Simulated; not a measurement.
## Sr_Si in Si3N4 (P6_3/m), charge −1

Wanted: the geometry of Sr_Si at charge −1 in Si3N4 (P6_3/m), and the states that it brings. We take a cell of 126 host atoms with 1 Si taken out and 1 Sr put in.

Main program and level: unnamed code; plane-wave PAW DFT, PBEsol; relaxation and single points of a defect supercell at fixed charge in a uniform background.

## Step 1: Set-up

The cell holds 126 atoms: 53 Si, 72 N and 1 Sr. Cell: a = 13.206 Å, b = 13.206 Å, c = 8.731 Å, α = 90.0°, β = 90.0°, γ = 120.0°. It derives from Si3N4 (space group P6_3/m). Nearest the centre at fractional (0.353, 0.473, 0.583): Sr44 at 0.00 Å, N62 at 1.73 Å, N113 at 1.74 Å, N71 at 1.74 Å, N67 at 1.74 Å, Si86 at 2.91 Å, Si2 at 2.91 Å, Si56 at 3.00 Å. The cell carries charge −1.

The host's dielectric constants go in as inputs: (4.29, 4.29, 4.37) for the electrons alone, (8.29, 8.29, 8.25) with the ions, from a response run on this crystal (DFPT, PBEsol) at that run's own cell.

The cell's shortest repeat is 8.7 Å.

The total moment is held at 1 μB.

## Step 2: Relaxation, PBEsol

Each atom starts 0.05 Å or so off its site in a random direction: a symmetric start keeps its symmetry, and would miss off-centre moves and Jahn–Teller distortions. Forces are taken at one point at (¼, ¼, ¼). The cell holds 1 electron more than the neutral one, with a uniform background that keeps it neutral on the whole. The electron count is odd, so at least one spin is unpaired; this run locks the moment at 1 μB.

qm1_M1.relax/input.yaml

```yaml
crystal:
  lattice:
    - [11.43668588, 6.60297367, 0.0]
    - [-11.43668588, 6.60297367, 0.0]
    - [0.0, 0.0, 8.73076733]
  atoms:
    - { symbol: Si, position: [0.01950046, 0.80655545, 0.25] }
    - { symbol: Si, position: [0.3528338, 0.47322211, 0.25] }
    - { symbol: Si, position: [0.68616713, 0.13988878, 0.25] }
    - { symbol: Si, position: [0.21294502, 0.01950046, 0.08333333] }
    - { symbol: Si, position: [0.54627835, 0.68616713, 0.08333333] }
    - { symbol: Si, position: [0.87961168, 0.3528338, 0.08333333] }
    - { symbol: Si, position: [0.13988878, 0.45372165, 0.08333333] }
    - { symbol: Si, position: [0.47322211, 0.12038832, 0.08333333] }
    - { symbol: Si, position: [0.80655545, 0.78705498, 0.08333333] }
    - { symbol: Si, position: [0.19344455, 0.21294502, 0.25] }
    - { symbol: Si, position: [0.52677789, 0.87961168, 0.25] }
    - { symbol: Si, position: [0.86011122, 0.54627835, 0.25] }
    - { symbol: Si, position: [0.12038832, 0.6471662, 0.25] }
    - { symbol: Si, position: [0.45372165, 0.31383287, 0.25] }
    - { symbol: Si, position: [0.78705498, 0.98049954, 0.25] }
    - { symbol: Si, position: [0.31383287, 0.86011122, 0.08333333] }
    - { symbol: Si, position: [0.6471662, 0.52677789, 0.08333333] }
    - { symbol: Si, position: [0.98049954, 0.19344455, 0.08333333] }
    - { symbol: "N", position: [0.0, 0.66666667, 0.25] }
    - { symbol: "N", position: [0.33333333, 0.33333333, 0.25] }
    - { symbol: "N", position: [0.66666667, 0.0, 0.25] }
    - { symbol: "N", position: [0.0, 0.33333333, 0.08333333] }
    - { symbol: "N", position: [0.33333333, 0.0, 0.08333333] }
    - { symbol: "N", position: [0.66666667, 0.66666667, 0.08333333] }
    - { symbol: "N", position: [0.21345843, 0.45653274, 0.25] }
    - { symbol: "N", position: [0.54679176, 0.12319941, 0.25] }
    - { symbol: "N", position: [0.8801251, 0.78986608, 0.25] }
    - { symbol: "N", position: [0.09025902, 0.8801251, 0.08333333] }
    - { symbol: "N", position: [0.42359235, 0.54679176, 0.08333333] }
    - { symbol: "N", position: [0.75692569, 0.21345843, 0.08333333] }
    - { symbol: "N", position: [0.12319941, 0.57640765, 0.08333333] }
    - { symbol: "N", position: [0.45653274, 0.24307431, 0.08333333] }
    - { symbol: "N", position: [0.78986608, 0.90974098, 0.08333333] }
    - { symbol: "N", position: [0.21013392, 0.09025902, 0.25] }
    - { symbol: "N", position: [0.54346726, 0.75692569, 0.25] }
    - { symbol: "N", position: [0.87680059, 0.42359235, 0.25] }
    - { symbol: "N", position: [0.1198749, 0.21013392, 0.08333333] }
    - { symbol: "N", position: [0.45320824, 0.87680059, 0.08333333] }
    - { symbol: "N", position: [0.78654157, 0.54346726, 0.08333333] }
    - { symbol: "N", position: [0.24307431, 0.78654157, 0.25] }
    - { symbol: "N", position: [0.57640765, 0.45320824, 0.25] }
    - { symbol: "N", position: [0.90974098, 0.1198749, 0.25] }
    - { symbol: Si, position: [0.01950046, 0.80655545, 0.58333333] }
    - { symbol: Sr, position: [0.3528338, 0.47322211, 0.58333333] }
    - { symbol: Si, position: [0.68616713, 0.13988878, 0.58333333] }
    - { symbol: Si, position: [0.21294502, 0.01950046, 0.41666667] }
    - { symbol: Si, position: [0.54627835, 0.68616713, 0.41666667] }
    - { symbol: Si, position: [0.87961168, 0.3528338, 0.41666667] }
    - { symbol: Si, position: [0.13988878, 0.45372165, 0.41666667] }
    - { symbol: Si, position: [0.47322211, 0.12038832, 0.41666667] }
    - { symbol: Si, position: [0.80655545, 0.78705498, 0.41666667] }
    - { symbol: Si, position: [0.19344455, 0.21294502, 0.58333333] }
    - { symbol: Si, position: [0.52677789, 0.87961168, 0.58333333] }
    - { symbol: Si, position: [0.86011122, 0.54627835, 0.58333333] }
    - { symbol: Si, position: [0.12038832, 0.6471662, 0.58333333] }
    - { symbol: Si, position: [0.45372165, 0.31383287, 0.58333333] }
    - { symbol: Si, position: [0.78705498, 0.98049954, 0.58333333] }
    - { symbol: Si, position: [0.31383287, 0.86011122, 0.41666667] }
    - { symbol: Si, position: [0.6471662, 0.52677789, 0.41666667] }
    - { symbol: Si, position: [0.98049954, 0.19344455, 0.41666667] }
    - { symbol: "N", position: [0.0, 0.66666667, 0.58333333] }
    - { symbol: "N", position: [0.33333333, 0.33333333, 0.58333333] }
    - { symbol: "N", position: [0.66666667, 0.0, 0.58333333] }
    - { symbol: "N", position: [0.0, 0.33333333, 0.41666667] }
    - { symbol: "N", position: [0.33333333, 0.0, 0.41666667] }
    - { symbol: "N", position: [0.66666667, 0.66666667, 0.41666667] }
    - { symbol: "N", position: [0.21345843, 0.45653274, 0.58333333] }
    - { symbol: "N", position: [0.54679176, 0.12319941, 0.58333333] }
    - { symbol: "N", position: [0.8801251, 0.78986608, 0.58333333] }
    - { symbol: "N", position: [0.09025902, 0.8801251, 0.41666667] }
    - { symbol: "N", position: [0.42359235, 0.54679176, 0.41666667] }
    - { symbol: "N", position: [0.75692569, 0.21345843, 0.41666667] }
    - { symbol: "N", position: [0.12319941, 0.57640765, 0.41666667] }
    - { symbol: "N", position: [0.45653274, 0.24307431, 0.41666667] }
    - { symbol: "N", position: [0.78986608, 0.90974098, 0.41666667] }
    - { symbol: "N", position: [0.21013392, 0.09025902, 0.58333333] }
    - { symbol: "N", position: [0.54346726, 0.75692569, 0.58333333] }
    - { symbol: "N", position: [0.87680059, 0.42359235, 0.58333333] }
    - { symbol: "N", position: [0.1198749, 0.21013392, 0.41666667] }
    - { symbol: "N", position: [0.45320824, 0.87680059, 0.41666667] }
    - { symbol: "N", position: [0.78654157, 0.54346726, 0.41666667] }
    - { symbol: "N", position: [0.24307431, 0.78654157, 0.58333333] }
    - { symbol: "N", position: [0.57640765, 0.45320824, 0.58333333] }
    - { symbol: "N", position: [0.90974098, 0.1198749, 0.58333333] }
    - { symbol: Si, position: [0.01950046, 0.80655545, 0.91666667] }
    - { symbol: Si, position: [0.3528338, 0.47322211, 0.91666667] }
    - { symbol: Si, position: [0.68616713, 0.13988878, 0.91666667] }
    - { symbol: Si, position: [0.21294502, 0.01950046, 0.75] }
    - { symbol: Si, position: [0.54627835, 0.68616713, 0.75] }
    - { symbol: Si, position: [0.87961168, 0.3528338, 0.75] }
    - { symbol: Si, position: [0.13988878, 0.45372165, 0.75] }
    - { symbol: Si, position: [0.47322211, 0.12038832, 0.75] }
    - { symbol: Si, position: [0.80655545, 0.78705498, 0.75] }
    - { symbol: Si, position: [0.19344455, 0.21294502, 0.91666667] }
    - { symbol: Si, position: [0.52677789, 0.87961168, 0.91666667] }
    - { symbol: Si, position: [0.86011122, 0.54627835, 0.91666667] }
    - { symbol: Si, position: [0.12038832, 0.6471662, 0.91666667] }
    - { symbol: Si, position: [0.45372165, 0.31383287, 0.91666667] }
    - { symbol: Si, position: [0.78705498, 0.98049954, 0.91666667] }
    - { symbol: Si, position: [0.31383287, 0.86011122, 0.75] }
    - { symbol: Si, position: [0.6471662, 0.52677789, 0.75] }
    - { symbol: Si, position: [0.98049954, 0.19344455, 0.75] }
    - { symbol: "N", position: [0.0, 0.66666667, 0.91666667] }
    - { symbol: "N", position: [0.33333333, 0.33333333, 0.91666667] }
    - { symbol: "N", position: [0.66666667, 0.0, 0.91666667] }
    - { symbol: "N", position: [0.0, 0.33333333, 0.75] }
    - { symbol: "N", position: [0.33333333, 0.0, 0.75] }
    - { symbol: "N", position: [0.66666667, 0.66666667, 0.75] }
    - { symbol: "N", position: [0.21345843, 0.45653274, 0.91666667] }
    - { symbol: "N", position: [0.54679176, 0.12319941, 0.91666667] }
    - { symbol: "N", position: [0.8801251, 0.78986608, 0.91666667] }
    - { symbol: "N", position: [0.09025902, 0.8801251, 0.75] }
    - { symbol: "N", position: [0.42359235, 0.54679176, 0.75] }
    - { symbol: "N", position: [0.75692569, 0.21345843, 0.75] }
    - { symbol: "N", position: [0.12319941, 0.57640765, 0.75] }
    - { symbol: "N", position: [0.45653274, 0.24307431, 0.75] }
    - { symbol: "N", position: [0.78986608, 0.90974098, 0.75] }
    - { symbol: "N", position: [0.21013392, 0.09025902, 0.91666667] }
    - { symbol: "N", position: [0.54346726, 0.75692569, 0.91666667] }
    - { symbol: "N", position: [0.87680059, 0.42359235, 0.91666667] }
    - { symbol: "N", position: [0.1198749, 0.21013392, 0.75] }
    - { symbol: "N", position: [0.45320824, 0.87680059, 0.75] }
    - { symbol: "N", position: [0.78654157, 0.54346726, 0.75] }
    - { symbol: "N", position: [0.24307431, 0.78654157, 0.91666667] }
    - { symbol: "N", position: [0.57640765, 0.45320824, 0.91666667] }
    - { symbol: "N", position: [0.90974098, 0.1198749, 0.91666667] }
  host:
    repeats: [1, 1, 3]
    atoms:
      - { symbol: Si, position: [0.01950046, 0.80655545, 0.75] }
      - { symbol: Si, position: [0.3528338, 0.47322211, 0.75] }
      # ... 40 more atoms of the perfect host
total_charge: -1
basis:
  ecutwfc: 420
  xc_grid: 2
hamiltonian:
  xc: pbesol
  pseudopotentials: { kind: paw, paw: { folder: soft_1 }, xc_functional: pbe }
kpoints:
  mp_grid: { grid: [1, 1, 1], shift: [0.25, 0.25, 0.25] }
magnetization:
  spin_polarized: true
  initial_magnetization: 1
  spin_locking: { lock_magnetization: hard }
scf:
  occupations: { method: fixed }
  max_iter: 100
output:
  forces: true
  charged_corrections:
    epsilon: [4.29, 4.29, 4.37]
    static_epsilon: [8.29, 8.29, 8.25]
    defect_position: [0.352834, 0.473222, 0.583333]
relax:
  f_tol: 0.02
  max_steps: 80
  random_displacement: { amplitude: 0.05, seed: 3148 }
checkpoint:
  write: "../qm1_M1.relax.run"
  compress: false
  write_wavefunctions: true
  write_every: 100000
```

The run is started by

```sh
$ dft run input.yaml --threads 4 --pin off --max-ram 15073MiB --backend cpu --events-out ev --progress --plain --runs-dir out
```

Numbers of over 12 decimals in the logs are rounded to 6 here.

The log of the run:

```text
[... repeated set-up lines and file paths are left out, and long positions are rounded to six places ...]
Engine: dft, aarch64-unknown-linux-gnu
Pseudopotentials: kind: paw
Pseudopotential: Si, paw, valence charge 4, recommended cutoff 420 eV (normal), soft_1/Si.paw
Pseudopotential: N, paw, valence charge 5, recommended cutoff 420 eV (normal), soft_1/N.paw
Pseudopotential: Sr, paw, valence charge 10, recommended cutoff 420 eV (normal), soft_1/Sr.paw
Functional definition: PBEsol
  exchange = pbesol_x
  correlation = pbesol_c
Crystal: 126 atoms, lattice volume = 1318.628 Å³
Basis set: ecut = 420 eV, 25805 PW (Γ), exchange–correlation on 180×180×120 points (8 copies of the dense FFT grid, shifted against one another)
Bands: 418, of which v1, the nominal top of the filled ones, is band 292 counted from 1 (291 counted from 0)
Symmetry: 1 space group operations
k-points: 1
Non-local potential: Si, projectors of the file, l = 0: 2, l = 1: 2, l = 2: 1
Non-local potential: N, projectors of the file, l = 0: 2, l = 1: 2, l = 2: 1
Non-local potential: Sr, projectors of the file, l = 0: 3, l = 1: 2, l = 2: 2
PAW form: soft (Blöchl's): semilocal exchange-correlation on the pseudo side does not see the compensation charge
PAW frozen core: Si, regenerated for the run's functional, and the local potential with it (the file was generated under x = pbe(κ = 0.804, μ = 0.219515), c = pbe(β = 0.066725))
PAW frozen core: N, regenerated for the run's functional, and the local potential with it (the file was generated under x = pbe(κ = 0.804, μ = 0.219515), c = pbe(β = 0.066725))
PAW frozen core: Sr, regenerated for the run's functional, and the local potential with it (the file was generated under x = pbe(κ = 0.804, μ = 0.219515), c = pbe(β = 0.066725))
PAW one-centre angular grid: Si, 110 points (default); XC on 64 Gauss nodes
PAW one-centre angular grid: N, 110 points (default); XC on 64 Gauss nodes
PAW one-centre angular grid: Sr, 110 points (default); XC on 64 Gauss nodes
Initial density: superposition of atomic densities (chi_scale 0.1, normalization cell, long waves kept (reshape's long-wave potential 0.37 eV rms))
Starting moments: Σ|m| = 1 μB on 126 of 126 sites
Initial wavefunctions: pseudopotential atomic-orbital guess
Functional: x = pbesol(κ = 0.804, μ = 0.123457), c = pbesol(β = 0.046)
SCF iter   1: F=—  HF=-63913.479044 eV  |F-HF|=—  |Δ(HF+E_count)|=         —  Δρ=7.50e-2 (↑7.50e-2 ↓7.47e-2)  dr2=3.68e2  dr2_m=1.84e-1  M=1.000 μB ∫|m|=1.019 μB  β_m=0.30  ethr=3.10e-3  ⟨swp⟩=8.0  Hψ=4042  notcnv=0  defer=248
preconditioner: auto → Resta (q_TF=auto, 2.381 Å⁻¹)  ε∞=3.6  [insulator: Δε(μ)=0.123 eV  Ē_g=15.355 eV  n_scr=282 (ndim 8)  ℏωp=24.6 eV  f_vac=0.009  ε∞_Penn≈3.6]
spin=Collinear: Resta preconditioning applied to the charge; magnetization (m = ρ↑ − ρ↓) channel mixes plain (no charge-response kernel on spin).
SCF iter   2: F=—  HF=-63828.821769 eV  |F-HF|=—  |Δ(HF+E_count)|=    8.47e1  Δρ=3.90e-2 (↑3.90e-2 ↓3.88e-2)  dr2=1.06e2  dr2_m=4.97e-2  M=1.000 μB ∫|m|=1.048 μB  β_m=0.45  ethr=3.10e-3  ⟨swp⟩=6.0  Hψ=1900  notcnv=0  defer=248
SCF iter   3: F=—  HF=-63802.944085 eV  |F-HF|=—  |Δ(HF+E_count)|=    2.59e1  Δρ=1.72e-2 (↑1.48e-2 ↓1.72e-2)  dr2=8.46e0  dr2_m=1.67e-1  M=1.000 μB ∫|m|=1.233 μB  β_m=0.54  ethr=3.10e-3  ⟨swp⟩=5.5  Hψ=1787  notcnv=0  defer=242
SCF iter   4: F=—  HF=-63801.565963 eV  |F-HF|=—  |Δ(HF+E_count)|=    1.38e0  Δρ=7.65e-3 (↑7.59e-3 ↓7.65e-3)  dr2=1.80e0  dr2_m=5.27e-2  M=1.000 μB ∫|m|=1.124 μB  β_m=0.66  ethr=1.45e-3  ⟨swp⟩=3.0  Hψ=1379  notcnv=0  defer=248
SCF iter   5: F=—  HF=-63801.410213 eV  |F-HF|=—  |Δ(HF+E_count)|=   1.56e-1  Δρ=1.87e-3 (↑1.62e-3 ↓1.87e-3)  dr2=1.98e-1  dr2_m=9.86e-4  M=1.000 μB ∫|m|=1.084 μB  β_m=0.64  ethr=3.08e-4  ⟨swp⟩=3.5  Hψ=1450  notcnv=0  defer=249
[...]
Stability checked in part: among states of this total moment the steps that led to this state did not find it unstable. No probe was made; neither looks for a lower state of another moment (fixed_total_moment; see scf.lower_state_search)
Magnetization: 1.0000 μB (292.0000 up, 291.0000 down)
Absolute magnetization: 1.0912 μB (∫|ρ↑−ρ↓|, with the PAW one-centre terms)
Spin contamination: 0.0023 ħ² per cell (⟨S²⟩ above its minimum at these occupations)
Per-site moments (μB) at R_I (Å): [(0.000394578, 0.707327), (0.000365775, 0.677394), (1.4001141446151463e-5, 0.707488), [... 123 left out ...]
Free energy (F): -63818.532985 eV
Harris-Foulkes:  -63818.532985 eV  (|F-HF|=1.92e-8)
Internal energy: -63818.532985 eV  (E = F + TS)
E sigma→0 (E₀):  -63818.532985 eV
Fermi energy:    8.288209 (↑ 8.268917, ↓ 8.288209) eV
--- Per-component energies (eV) ---
  E_band       = 481.417546
  E_kinetic    = 12194.535384
  E_local      = -18804.370341  (includes V_loc(G=0)·N_el)
  E_nonlocal   = 3898.596495
  E_hartree    = 6551.933474
  E_xc         = -7513.819398
  E_vxc        = -8267.462910  (∫ρ·V_xc dr)
  E_paw        = -37941.583718  (= ΣΔE_a)
  E_vpaw       = -1643.814629  (= ΣTr[D̂ρ^β])
  E_aug_tail   = 0.065003  (compensation charges beyond the density's cutoff)
  E_ewald      = -22207.720063
  E_core_change = 3.830180  (= ΣΔE_core)
  E_smearing   = -0.000000  (= −TS)
  E_closure    = 0.000000  (closes the sum)
  E_deformation_potential = -16.496674  (in the stress; not in F)
  Σ components = -63818.532985   (vs F -63818.532985, Δ=0.00e0)
--- Forces (eV/Å), atoms counted from 1 ---
  atom   1  Si     0.00052480    -0.00361049    -0.00333019
  atom   2  Si    -0.00646057     0.00601184    -0.00321471
  [... 41 atoms left out ...]
  atom  44  Sr    -0.01315759     0.00171328     0.00159851
  [... 2 atoms left out ...]
  atom  47  Si     0.00059862    -0.01686560     0.00130325
  [... 4 atoms left out ...]
  atom  52  Si     0.00330400     0.01030343    -0.00035790
  [... 3 atoms left out ...]
  atom  56  Si     0.00226864    -0.00522929     0.00281992
  [... 5 atoms left out ...]
  atom  62  N     -0.00049933    -0.00870083    -0.00292645
  [... 4 atoms left out ...]
  atom  67  N     -0.00186499     0.00025802     0.00170965
  [... 3 atoms left out ...]
  atom  71  N      0.00276273     0.00586213     0.00580456
  [... 14 atoms left out ...]
  atom  86  Si    -0.00222971     0.00068589     0.00199574
  [... 26 atoms left out ...]
  atom 113  N      0.00039244     0.01151433    -0.00520748
  [... 13 atoms left out ...]
  max |Σ_I F_I| component: 2.94e-5 eV/Å
--- Charged-cell corrections in eV (Makov–Payne, q = -1.000 e, ε = [8.290, 8.290, 8.250]) ---
  F (periodic)     = -63818.532985  (uncorrected; the corrections below are reported, never added to it)
  E_corr1          = +0.218289  (monopole, q²α_M/2ε̄L, of the cell on which ε is isotropic)
  F Makov-Payne    = -63818.314695  (F + E_corr1; no measured alignment; for a localised charge, not one spread in a band: unchecked)
  no potential alignment in this run, which stands beside a crystal: run the host's input off dft write-host-input, and read the two finished runs by dft place-levels (neither reads a slab, a wire or a sheet, whose cell leaves a vacuum)
--- Band table (eV) ---
  k-point 0 ↑: bands = ["-23.2339", "-9.8638", "-9.7067", "-9.5266", [... 410 left out ...] "17.2456", "17.2942", "17.3079", "17.3278"]
  k-point 0 ↓: bands = ["-23.1910", "-9.8436", "-9.6983", "-9.5099", [... 410 left out ...] "17.2497", "17.2976", "17.3123", "17.3332"]
--- Relaxed structure (12 steps of the walk, 12 accepted, 0 SCFs on fresh bases) ---
  F+E_penalty+E_count = -63818.53298463 eV   max|allowed force component| = 1.687e-2 eV/Å
  atoms:
    - { symbol: Si, position: [0.017562, 0.804642, 0.247338] }
    - { symbol: Si, position: [0.354839, 0.480620, 0.248045] }
    [... 41 atoms left out ...]
    - { symbol: Sr, position: [0.353224, 0.445799, 0.583537] }
    [... 2 atoms left out ...]
    - { symbol: Si, position: [0.553183, 0.694154, 0.411729] }
    [... 4 atoms left out ...]
    - { symbol: Si, position: [0.176901, 0.188766, 0.583456] }
    [... 3 atoms left out ...]
    - { symbol: Si, position: [0.464702, 0.301909, 0.583461] }
    [... 5 atoms left out ...]
    - { symbol: N, position: [0.322447, 0.264198, 0.583496] }
    [... 4 atoms left out ...]
    - { symbol: N, position: [0.191731, 0.458076, 0.583469] }
    [... 3 atoms left out ...]
    - { symbol: N, position: [0.441517, 0.562165, 0.386415] }
    [... 14 atoms left out ...]
    - { symbol: Si, position: [0.354800, 0.480692, 0.918958] }
    [... 26 atoms left out ...]
    - { symbol: N, position: [0.441352, 0.562277, 0.780545] }
    [... 13 atoms left out ...]
[key lines of the parts left out:]
SCF converged after 8 iterations
```

Elapsed: 17 min, on 4 threads of Arm Neoverse V1, shared host; peak memory 5.6 GiB; 67 min of CPU time.

Step by step:

| step | energy less that of the first step (eV) | largest force component (eV/Å) |
| --- | --- | --- |
| 1 | 0.0000 | 14.5882 |
| 2 | -10.5678 | 7.8900 |
| 3 | -15.7117 | 2.5824 |
| 4 | -16.8479 | 0.9869 |
| 5 | -17.0262 | 0.5842 |
| 6 | -17.0840 | 0.2746 |
| 7 | -17.1000 | 0.1289 |
| 8 | -17.1068 | 0.1042 |
| 9 | -17.1107 | 0.0667 |
| 10 | -17.1135 | 0.1139 |
| 11 | -17.1148 | 0.0288 |
| 12 | -17.1153 | 0.0169 |

The atoms that moved most (Å, from the sites as typed, ahead of the random displacement):

| atom | dx | dy | dz | length |
| --- | --- | --- | --- | --- |
| N62 | 0.666 | -0.527 | 0.000 | 0.849 |
| N76 | 0.019 | -0.364 | 0.000 | 0.365 |
| Sr44 | 0.317 | -0.177 | 0.001 | 0.364 |
| N71 | 0.029 | 0.221 | -0.265 | 0.347 |
| N113 | 0.025 | 0.221 | 0.266 | 0.346 |
| N67 | -0.267 | -0.132 | 0.000 | 0.298 |
| Si52 | 0.087 | -0.268 | 0.000 | 0.281 |
| Si56 | 0.261 | -0.005 | 0.000 | 0.261 |

The largest force component ends at 0.0169 eV/Å, within the tolerance of 0.02 eV/Å. The energy fell by 17.12 eV, counted from the randomly displaced start.

Neighbours of Sr44 at the end:

| atom | distance (Å) |
| --- | --- |
| N113 | 2.211 |
| N71 | 2.212 |
| N67 | 2.218 |
| N62 | 2.223 |
| N83 | 2.820 |
| Si56 | 2.928 |
| Si86 | 2.963 |
| Si2 | 2.963 |
| Si52 | 3.007 |

(Part 1 of 2 ends here.)

[Logs are printed without paths, hosts, clocks, repeated set-up lines and the standing remarks that a program may print on its own settings, such as how far it seeks lower states.]

[Hosts, paths, dates, database ids (printed as entryN), source tags and the programs' standing remarks are cut or masked in the printed files.]

[A defect's name tells the site on which it was built; relaxed atoms can leave that site.]

[For some hosts the program warned that the k-mesh of the response run may be too coarse for force constants and the static dielectric constant; such warnings are not shown here.]
